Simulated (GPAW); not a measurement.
# Optical spectrum of CdSe (Cadmoselite), level by level

Settings are changed, step by step, from a base run on CdSe (Cadmoselite). The cell comes from an older database entry, whose edges can differ from later determinations, mostly by under a per cent.

Method: DFT, PBE, plane-wave PAW (GPAW data sets), scalar-relativistic, RPA, optical limit, in GPAW 26.7.0.

The database entry behind the starting cell differs from later determinations by our own check (inner coordinate of an old entry), so it need not match the best structure at ambient conditions.

### Step 1. The structure

Symmetry: P6_3mc, No. 186, hexagonal system. The conventional cell has a = 4.300 Å, b = 4.300 Å, c = 7.020 Å, α = 90.00°, β = 90.00°, γ = 120.00°. Nearest to Cd lie 4 Se at 2.61 to 2.70 Å. Nearest to Se lie 4 Cd at 2.61 to 2.70 Å. Farther neighbours and most contacts between anions are not listed.

Coordinates:

```cif
data_structure
_symmetry_space_group_name_H-M 'P6_3mc'
_symmetry_Int_Tables_number 186
_cell_length_a 4.3000
_cell_length_b 4.3000
_cell_length_c 7.0200
_cell_angle_alpha 90.000
_cell_angle_beta 90.000
_cell_angle_gamma 120.000
_cell_volume 112.41
loop_
_atom_site_label
_atom_site_type_symbol
_atom_site_symmetry_multiplicity
_atom_site_Wyckoff_symbol
_atom_site_fract_x
_atom_site_fract_y
_atom_site_fract_z
_atom_site_occupancy
Cd1 Cd 2 b 0.66667 0.33333 0.50000 1
Se1 Se 2 b 0.66667 0.33333 0.88500 1
```

### Step 2. Ground state

First the ground state: is it a metal or has it a gap?

This step: DFT, PBE, plane-wave PAW (GPAW data sets), scalar-relativistic, ground state (GPAW 26.7.0).

gs.py reads:

```python
from ase import Atoms
from ase.dft.bandgap import bandgap
from gpaw import GPAW, PW, FermiDirac

atoms = Atoms(['Cd', 'Cd', 'Se', 'Se'],
              cell=[[4.300000000016, 0.000000000000, 0.000000000000],
                    [-2.150000000008, 3.723909236286, 0.000000000000],
                    [0.000000000000, 0.000000000000, 7.020000000000]],
              scaled_positions=[[0.666666666667, 0.333333333333, 0.500000000000],
                                [0.333333333333, 0.666666666667, 0.000000000000],
                                [0.666666666667, 0.333333333333, 0.885000000000],
                                [0.333333333333, 0.666666666667, 0.385000000000]],
              pbc=[True, True, True])
atoms.calc = GPAW(mode=PW(500), xc='PBE', kpts={'size': (6, 6, 3), 'gamma': True},
                  occupations=FermiDirac(0.05), maxiter=150, txt='gs.txt')
print('energy (eV)', atoms.get_potential_energy())
print('Fermi level (eV)', atoms.calc.get_fermi_level())
print('valence electrons', atoms.calc.get_number_of_electrons())
print('gap (eV)', bandgap(atoms.calc, output=None)[0])
print('direct gap (eV)', bandgap(atoms.calc, direct=True, output=None)[0])
atoms.calc.write('gs.gpw')
```

On the command line:

```
$ OMP_NUM_THREADS=1 python gs.py
```

Numbers of over 12 decimals in the logs are rounded to 6 here.

What it wrote:

```text
__  _  _
 | _ |_)|_||  |
 |__||  | ||/\| - 26.7.0

Versions:
  Python: 3.12.14
  ASE:    3.29.0
  Numpy:  2.5.5
  Scipy:  1.18.1
  Libxc:  7.0.0

Input parameters:
  mode=PW(ecut=500.0),
  kpts=MonkhorstPack(size=(6, 6, 3), gamma=True),
  maxiter=150,
  occupations=Occupations(name='fermi-dirac', width=0.05, fixmagmom=False),
  xc=XC(name='PBE')

Diagonalizing LCAO Hamiltonian
Converting LCAO to pw mode

            Se
[...]
|         10 |        -3.835 |     2.000 |
|         11 |        -3.553 |     2.000 |
[...]
|         24 |        10.605 |     0.000 |
|         25 |        11.333 |     0.000 |

Gap: 0.696 eV
Transition (v -> c):
  (s=0, k=0, n=17, [0.00, 0.00, 0.00]) -> (s=0, k=0, n=18, [0.00, 0.00, 0.00])
No difference between direct/indirect transitions

--- standard output ---
energy (eV) -11.289900
Fermi level (eV) 4.007016
valence electrons 36.0
gap (eV) 0.695550
direct gap (eV) 0.695550
[key lines of the parts left out:]
Converged in 8 steps
Free energy:     -11.289913
dipole moment: (0.000006, 0.000010, -18.329480)  # |e|*Ang
```

Wall time 18 s (1 thread of Arm Neoverse V2, shared host); peak memory 0.18 GiB.

This step gave:

- energy: -11.29 eV
- Fermi energy: 4.007 eV
- gap on the k-mesh: 0.6955 eV
- direct gap on the mesh: 0.6955 eV
- electrons: 36

There is a gap, 0.70 eV on this mesh (points off the mesh can give less), so no carriers' term is needed.

### Step 3. Bands for the response

At the fixed density, many empty bands are solved on the mesh of the response, since the spectrum sums over them.

This step: DFT, PBE, plane-wave PAW (GPAW data sets), scalar-relativistic, bands at fixed density (GPAW 26.7.0).

nscf.py reads:

```python
from ase.dft.bandgap import bandgap
from gpaw import GPAW, FermiDirac

calc = GPAW('gs.gpw').fixed_density(kpts={'size': (9, 9, 5), 'gamma': True}, nbands=77, convergence={'bands': 71},
                                    occupations=FermiDirac(0.001), txt='nscf.txt')
print('gap (eV)', bandgap(calc, output=None)[0])
print('direct gap (eV)', bandgap(calc, direct=True, output=None)[0])
print('top band over the Fermi level (eV)', min(calc.get_eigenvalues(kpt=k)[70] for k in range(len(calc.get_ibz_k_points()))) - calc.get_fermi_level())
calc.write('full.gpw', mode='all')
```

On the command line:

```
$ OMP_NUM_THREADS=1 python nscf.py
```

What it wrote:

```text
Diagonalizing LCAO Hamiltonian
Converting LCAO to pw mode
convergence criteria:
- Maximum integral of absolute [eigenst]ate change: 4e-08 eV^2 / valence electron
maximum number of iterations: 150

SCF iterations
|iter     |      energy | eigst |  dens |
|iter:   1||             | +3.63 |       |
|iter:   2||             | +2.39 |       |
|iter:   3||             | +1.43 |       |
[...]
|iter:  19||             | -6.70 |       |
|iter:  20||             | -7.14 |       |
|iter:  21||             | -7.48c|       |
SCF steps: 21
  __  _  _
 | _ |_)|_||  |
 |__||  | ||/\| - 26.7.0

Versions:
  Python: 3.12.14
  ASE:    3.29.0
  Numpy:  2.5.5
  Scipy:  1.18.1
  Libxc:  7.0.0

Input parameters:
  mode=PW(ecut=500.0),
  convergence={'bands': 71},
  gpts=array([24, 24, 40]),
  kpts=MonkhorstPack(size=(9, 9, 5), gamma=True),
  maxiter=150,
  nbands=77,
  occupations=Occupations(name='fermi-dirac', width=0.001, fixmagmom=False),
  parallel={},
  xc=XC(name='PBE')

--- standard output ---
gap (eV) 0.695550
direct gap (eV) 0.695550
top band over the Fermi level (eV) 30.287670
```

It took 5.8 min on 1 thread; peak memory 0.38 GiB.

### Step 4. Dielectric function, RPA

Local fields let the induced charge screen the field inside the cell, which as a rule lowers ε, most along directions where the density is uneven.

This step: DFT, PBE, plane-wave PAW (GPAW data sets), scalar-relativistic, RPA, optical limit (GPAW 26.7.0).

df.py reads:

```python
from gpaw.response.df import DielectricFunction

df = DielectricFunction('full.gpw', frequencies={'type': 'nonlinear', 'domega0': 0.03, 'omega2': 8},
                        ecut=60,
                        eta=0.1,
                        nbands=71,
                        txt='df.txt')
for direction in ['x', 'z']:
    df.get_dielectric_function(xc='RPA', direction=direction, filename=f'df_{direction}.csv')
```

On the command line:

```
$ OMP_NUM_THREADS=1 python df.py
```

What it wrote:

```text
Using integrator: PointIntegrator
NonLinearFrequencyDescriptor(from 0.000 to 45.517 eV, 453 points)
Nonperiodic BCs:  [False False False]
Using integrator: PointIntegrator
NonLinearFrequencyDescriptor(from 0.000 to 45.517 eV, 453 points)
Nonperiodic BCs:  [False False False]

Calculating chi0 body with:
    Ground state adapter containing:
    Number of spins: 1
    Number of kpoints: 405
    Number of irreducible kpoints: 50
    Number of completely occupied states: 18
    Number of partially occupied states: 18

    Linear response parametrization:
    q_c: [0.0, 0.0, 0.0]
[...]
Calculating chi0 optical extensions with:
    Ground state adapter containing:
    Number of spins: 1
    Number of kpoints: 405
    Number of irreducible kpoints: 50
    Number of completely occupied states: 18
    Number of partially occupied states: 18

    Linear response parametrization:
    Number of frequency points: 453
    Planewave cutoff: 60.0
    Number of bands: 71
    Number of planewaves: 123
    Broadening (eta): 0.1
Integrating chi0 head and wings.

Symmetries of q_c:
    Direct symmetries (Uq -> q): 6
    Indirect symmetries (TUq -> q): 6
In total 12 allowed symmetries.

50 groups of equivalent kpoints. 87.654321% reduction.

Integral kind: spectral function wings
```

Run time: 40 s. Hardware: 1 thread; peak memory 0.57 GiB.

Read-outs, printed or worked out from the files:

```
electronic dielectric constant ε∞, mean over x, y and z (by symmetry where fewer were run) : 8.195
```

The Im ε has structure finer than the step of the table below, so its rows give means over 0.5 eV, whole bins alone (the curve runs from 0 to 21.9 eV). Peaks (eV: height): E ∥ x 0.68: 5.76, 1.59: 3.86, 3.06: 4.89, 3.85: 7.09, 4.56: 8.82, 5.08: 6.43, 6.28: 6.83; E ∥ z 0.72: 6.07, 3.64: 8.29, 4.16: 11.2, 4.56: 9.92, 5.08: 5.64, 6.39: 6.58, 7.73: 5.54.

Sum at mesh points, not converged in k; values under the direct gap are tails of Lorentzian lines. Table of Im ε by photon energy; means over each step:

```csv
photon energy (eV),E ∥ x,E ∥ z
0.5,2.21,2.17
1.0,1.28,1.46
1.5,2.08,2.53
2.0,1.87,1.33
2.5,2.31,2.40
3.0,4.04,3.37
3.5,4.72,4.45
4.0,5.99,7.93
4.5,7.38,8.62
5.0,5.92,4.80
5.5,4.53,3.75
6.0,5.84,4.88
6.5,5.47,6.35
7.0,4.87,4.29
7.5,4.85,4.73
8.0,4.04,3.76
8.5,2.92,2.82
9.0,2.35,2.10
9.5,1.97,2.00
10.0,1.54,1.71
10.5,1.35,1.22
11.0,1.37,1.27
11.5,1.19,0.995
12.0,0.939,0.885
12.5,0.799,0.891
13.0,0.754,0.796
13.5,0.719,0.675
14.0,0.787,0.911
14.5,0.652,0.830
15.0,0.583,0.608
15.5,0.569,0.620
16.0,0.514,0.519
16.5,0.465,0.413
17.0,0.464,0.453
17.5,0.480,0.416
18.0,0.500,0.385
18.5,0.411,0.387
19.0,0.427,0.397
19.5,0.398,0.385
20.0,0.386,0.377
20.5,0.424,0.462
21.0,0.405,0.433
21.5,0.360,0.394
```

### Step 5. ALDA kernel

The adiabatic LDA kernel adds short-range exchange and correlation to the response; in crystals it binds no excitons.

This step: DFT, PBE, plane-wave PAW (GPAW data sets), scalar-relativistic, linear-response TDDFT with the ALDA kernel, optical limit (GPAW 26.7.0).

Edit df.py of step 4 so:

```diff
@@ -8,2 +8,2 @@
 for direction in ['x', 'z']:
-    df.get_dielectric_function(xc='RPA', direction=direction, filename=f'df_{direction}.csv')
+    df.get_dielectric_function(xc='ALDA', direction=direction, filename=f'df_{direction}.csv')
```

On the command line:

```
$ OMP_NUM_THREADS=1 python df.py
```

What it wrote:

```text
Using integrator: PointIntegrator
NonLinearFrequencyDescriptor(from 0.000 to 45.517 eV, 453 points)
Nonperiodic BCs:  [False False False]
Using integrator: PointIntegrator
NonLinearFrequencyDescriptor(from 0.000 to 45.517 eV, 453 points)
Nonperiodic BCs:  [False False False]

Calculating chi0 body with:
    Ground state adapter containing:
    Number of spins: 1
    Number of kpoints: 405
    Number of irreducible kpoints: 50
    Number of completely occupied states: 18
    Number of partially occupied states: 18

    Linear response parametrization:
    q_c: [0.0, 0.0, 0.0]
[...]
Calculating chi0 optical extensions with:
    Ground state adapter containing:
    Number of spins: 1
    Number of kpoints: 405
    Number of irreducible kpoints: 50
    Number of completely occupied states: 18
    Number of partially occupied states: 18

    Linear response parametrization:
    Number of frequency points: 453
    Planewave cutoff: 60.0
    Number of bands: 71
    Number of planewaves: 123
    Broadening (eta): 0.1
Integrating chi0 head and wings.

Symmetries of q_c:
    Direct symmetries (Uq -> q): 6
    Indirect symmetries (TUq -> q): 6
In total 12 allowed symmetries.

50 groups of equivalent kpoints. 87.654321% reduction.

Integral kind: spectral function wings
```

Elapsed: 54 s, on 1 thread; peak memory 1.4 GiB.

Read-outs, printed or worked out from the files:

- electronic dielectric constant ε∞, mean over x, y and z (by symmetry where fewer were run): 8.574

The Im ε, E ∥ x has structure finer than the step of the table below, so its rows give means over 0.5 eV, whole bins alone (the curve runs from 0 to 21.9 eV). Peaks (eV: height): base run 0.68: 5.76, 1.59: 3.86, 3.06: 4.89, 3.85: 7.09, 4.56: 8.82, 5.08: 6.43, 6.28: 6.83; ALDA kernel 0.68: 5.89, 1.59: 4.09, 3.02: 5.44, 3.85: 7.90, 4.52: 9.41, 5.08: 6.69, 6.28: 7.06.

The runs together, line E ∥ x. Im ε, E ∥ x against photon energy; means over each step:

```csv
photon energy (eV),base run,ALDA kernel
0.5,2.21,2.26
1.0,1.28,1.32
1.5,2.08,2.20
2.0,1.87,2.03
2.5,2.31,2.55
3.0,4.04,4.48
3.5,4.72,5.39
4.0,5.99,6.58
4.5,7.38,7.98
5.0,5.92,6.10
5.5,4.53,4.72
6.0,5.84,6.14
6.5,5.47,5.62
7.0,4.87,5.01
7.5,4.85,5.06
8.0,4.04,3.92
8.5,2.92,2.86
9.0,2.35,2.34
9.5,1.97,1.96
10.0,1.54,1.52
10.5,1.35,1.40
11.0,1.37,1.43
11.5,1.19,1.16
12.0,0.939,0.893
12.5,0.799,0.793
13.0,0.754,0.768
13.5,0.719,0.734
14.0,0.787,0.806
14.5,0.652,0.652
15.0,0.583,0.589
15.5,0.569,0.581
16.0,0.514,0.518
16.5,0.465,0.466
17.0,0.464,0.471
17.5,0.480,0.488
18.0,0.500,0.484
18.5,0.411,0.399
19.0,0.427,0.429
19.5,0.398,0.401
20.0,0.386,0.393
20.5,0.424,0.434
21.0,0.405,0.404
21.5,0.360,0.360
```

ε∞ goes from 8.19 to 8.57, at about the same cost with the bands' step included (this step alone took 54 s, against 40 s).

### Step 6. Outcome

- electronic dielectric constant ε∞, mean over x, y and z (by symmetry where fewer were run) (RPA): 8.19

What this shows: ε∞ moves in “ALDA kernel” (+5 %). On the mesh the gap is 0.70 eV and the least direct gap 0.70 eV. In the base spectrum excitons and phonon-assisted transitions are missing; PBE gaps are as a rule too small, which pulls the onset down and ε∞ up. In this version of GPAW the matrix elements of the optical limit are incomplete, which can lower ε − 1 by up to a tenth where first-row anions or d states rule, and shift it by more in d metals. In the base run the sum runs over mesh points 0.19 Å⁻¹ apart with no interpolation, so peaks are partly noise of the mesh; over so small a direct gap single mesh points weigh heavily, so ε∞, n and their changes from run to run can be far off. Besides steps told in other documents, this task had 1 run with a known fault of program or setting; those not told in a step above aren't shown.

[Machine, clock and banner lines and Python warnings are left out of the logs.]

[Logs are printed without paths, hosts, clocks, repeated set-up lines and the standing remarks that a program may print on its own settings, such as how far it seeks lower states.]

[Hosts, paths, dates, database ids (printed as entryN), source tags and the programs' standing remarks are cut or masked in the printed files.]
